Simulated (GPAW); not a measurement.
## AgCl (Chlorargyrite): one start, several treatments of the self-energy

How much does the gap of AgCl (Chlorargyrite) depend on the approximation to the self-energy?

Calculated with GPAW 26.7.0; LDA and many-body steps on it, plane waves.

Most raw output is cut from this account.

The database entry behind the starting cell differs from later determinations by our own check (an axis about 1.4 % short against later determinations), so it need not match the best structure at ambient conditions.

### Step 1. Starting point

It takes space group Fm-3m (No. 225, cubic). The conventional cell has a = 5.470 Å, b = 5.470 Å, c = 5.470 Å, α = 90.00°, β = 90.00°, γ = 90.00°. Nearest to Ag lie 6 Cl at 2.74 Å. Nearest to Cl lie 6 Ag at 2.74 Å. Farther neighbours and most contacts between anions are not listed.

As a file:

```xyz
2
Lattice="0.0000 2.7350 2.7350 2.7350 0.0000 2.7350 2.7350 2.7350 0.0000" Properties=species:S:1:pos:R:3 pbc="T T T"
Ag    0.0000    0.0000    0.0000
Cl    2.7350    2.7350    2.7350
```

The cell and positions come from the Crystallography Open Database and are kept as given unless a step says otherwise.

### Step 2. Empty states on the mesh, 6×6×6 mesh, 225 bands

This step: GPAW 26.7.0; DFT, LDA, plane waves, PAW.

The sums over transitions need many empty states on a uniform mesh; this step solves for them.

Input file run.py:

```python
import json
import numpy as np
from gpaw.mpi import world
from gpaw import GPAW

calc = GPAW('gs.gpw').fixed_density(kpts={'size': (6, 6, 6), 'gamma': True},
    parallel={'domain': 1, 'band': 1},
    txt='nscf.txt')
calc.diagonalize_full_hamiltonian(nbands=225)
calc.write('full.gpw', mode='all')
res = {}
kpts = calc.get_ibz_k_points()
res['kpts'] = kpts
res['eigenvalues'] = [calc.get_eigenvalues(kpt=k) for k in range(len(kpts))]
res['n_electrons'] = calc.get_number_of_electrons()

if world.rank == 0:
    with open('result.json', 'w') as f:
        json.dump(res, f, default=lambda x: x.tolist())
```

Started as:

```
$ mpirun -n 4 gpaw python run.py
```

It took 8.4 s on 4 MPI ranks of Intel Xeon 6975P-C (Granite Rapids), shared host; peak memory 0.94 GiB.

This step gave:

| Property | Result |
| --- | --- |
| gap | 0.5973 eV |
| k of the valence top | 0.5, 0.5, 0.5 |
| k of the conduction bottom | 0, 0, 0 |
| least direct gap | 3.099 eV |
| k points computed | 16 |
| lowest point of the top converged band, above the valence top | 165.1768 eV |

On this mesh the gap is 0.597 eV.

### Step 3. G0W0, Godby-Needs plasmon pole

Now the one-shot GW correction: screening in the RPA, then the self-energy of the levels asked for.

This step: G0W0 with a vertex from the rALDA kernel on LDA, plane waves, PAW.

Input file run.py:

```python
import json
import numpy as np
from gpaw.mpi import world
from gpaw.response.g0w0 import G0W0

gw = G0W0('full.gpw',
    filename='gw',
    kpts=[0, 15],
    bands=(10, 14),
    ecut=175,
    nbands=215,
    integrate_gamma='WS',
    ppa=True,
    xc='rALDA',
    fxc_mode=None,
    fxc_modes=['GWP', 'GWS', 'GWG'],
    do_GW_too=True)
gw.calculate()
res = {mode: {k: v for k, v in r.items() if k != 'sigma_eskwn'}
       for mode, r in gw.all_results.items()}

if world.rank == 0:
    with open('result.json', 'w') as f:
        json.dump(res, f, default=lambda x: x.tolist())
```

Started as:

```
$ mpirun -n 4 gpaw python run.py
```

Run time: 16 min. Hardware: 4 MPI ranks; peak memory 3 GiB; 65 min of CPU time.

This step gave:

* gap with the vertex in the polarisability: 1.639 eV
* gap with the vertex in the self-energy: 2.190 eV
* gap with the vertex in both: 2.039 eV
* G0W0 gap on the points computed: 1.819 eV
* least direct G0W0 gap on the computed points: 4.642 eV
* Z at the valence top: 0.7910
* Z at the conduction bottom: 0.8241
* starting gap on the mesh: 0.5973 eV
* k of the valence top: 0.5, 0.5, 0.5
* k of the conduction bottom: 0, 0, 0

The gap on the mesh goes from 0.60 eV to 1.82 eV, a correction of +1.22 eV.

### Step 4. G0W0 with rALDA vertex

Edit run.py of step 3 so:

```diff
@@ -9,4 +9,4 @@
     bands=(10, 14),
-    ecut=175,
-    nbands=215,
+    ecut=105,
+    nbands=99,
     integrate_gamma='WS',
@@ -14,5 +14,3 @@
     xc='rALDA',
-    fxc_mode=None,
-    fxc_modes=['GWP', 'GWS', 'GWG'],
-    do_GW_too=True)
+    fxc_mode='GWG')
 gw.calculate()
```

Started as:

```
$ mpirun -n 4 gpaw python run.py
```

The job ended after 2.3 min (4 MPI ranks; peak memory 1.8 GiB).

This step gave:

| Quantity | Value |
| --- | --- |
| quasiparticle gap on the points computed | 2.032 eV |
| least direct quasiparticle gap on the computed points | 4.691 eV |
| Z at the valence top | 0.7963 |
| Z at the conduction bottom | 0.8352 |
| starting gap on the mesh | 0.5973 eV |
| k of the valence top | 0.5, 0.5, 0.5 |
| k of the conduction bottom | 0, 0, 0 |

Against G0W0 in GPAW (6×6×6 mesh, 215 bands, screening to 175 eV, Godby-Needs plasmon pole), the gap moves by +0.214 eV.

### Step 5. Side by side

Times are wall times on 4 MPI ranks of Intel Xeon 6975P-C (Granite Rapids), shared host. The host was busy with other work, so they are no guide to cost.

| run | mesh | bands | screening cutoff (eV) | DFT gap (eV) | gap on the mesh (eV) | direct (eV) | time |
| --- | --- | --- | --- | --- | --- | --- | --- |
| G0W0, Godby-Needs plasmon pole | 6×6×6 | 215 | 175 | 0.597 | 1.819 | 4.642 | 16 min |
| G0W0 with rALDA vertex | 6×6×6 | 99 | 105 | 0.597 | 2.032 | 4.691 | 2.3 min |

### Step 6. What came out

* G0W0, Godby-Needs plasmon pole: 1.819 eV
* G0W0 with rALDA vertex: 2.032 eV
* known limits: not at the basis limit; d shell near the gap, gap tends to lie low; no spin-orbit coupling; coarse k mesh

In words: G0W0 with rALDA vertex: +0.214 eV against G0W0, Godby-Needs plasmon pole, at other bands or cutoff, so not like for like. With the rALDA kernel as a vertex the gap is 1.64 eV (in the polarisability), 2.19 eV (in the self-energy) and 2.04 eV (in both), against 1.82 eV without. Bands and cutoff are finite, so the gap is not at the basis limit. The miss can reach some tenths of an eV and take either sign; the mesh is an error of its own. These stock PAW sets were not made for GW. In the G0W0 runs levels were corrected at 2 k points alone, so a gap called «on the mesh» is the least over those, and an edge elsewhere would be missed. The 6×6×6 mesh is coarse for this cell, which bears on the long-range parts of exchange and screening. A d shell, filled or nearly so, lies near the gap. One-shot GW converges very slowly in bands there, not always from below, and on a semilocal start the gap tends to come out low; starts rich in exact exchange can overshoot instead. The many-body steps are scalar-relativistic: spin-orbit coupling is not in them.

[Paths, hosts, dates, memory and timing lines, banners, echoed tables and standing remarks are left out of the program output.]

[Logs are printed without paths, hosts, clocks, repeated set-up lines and the standing remarks that a program may print on its own settings, such as how far it seeks lower states.]

[Runs of the session that timed out or met a known fault of the program may be left out.]

[Hosts, paths, dates, database ids (printed as entryN), source tags and the programs' standing remarks are cut or masked in the printed files.]
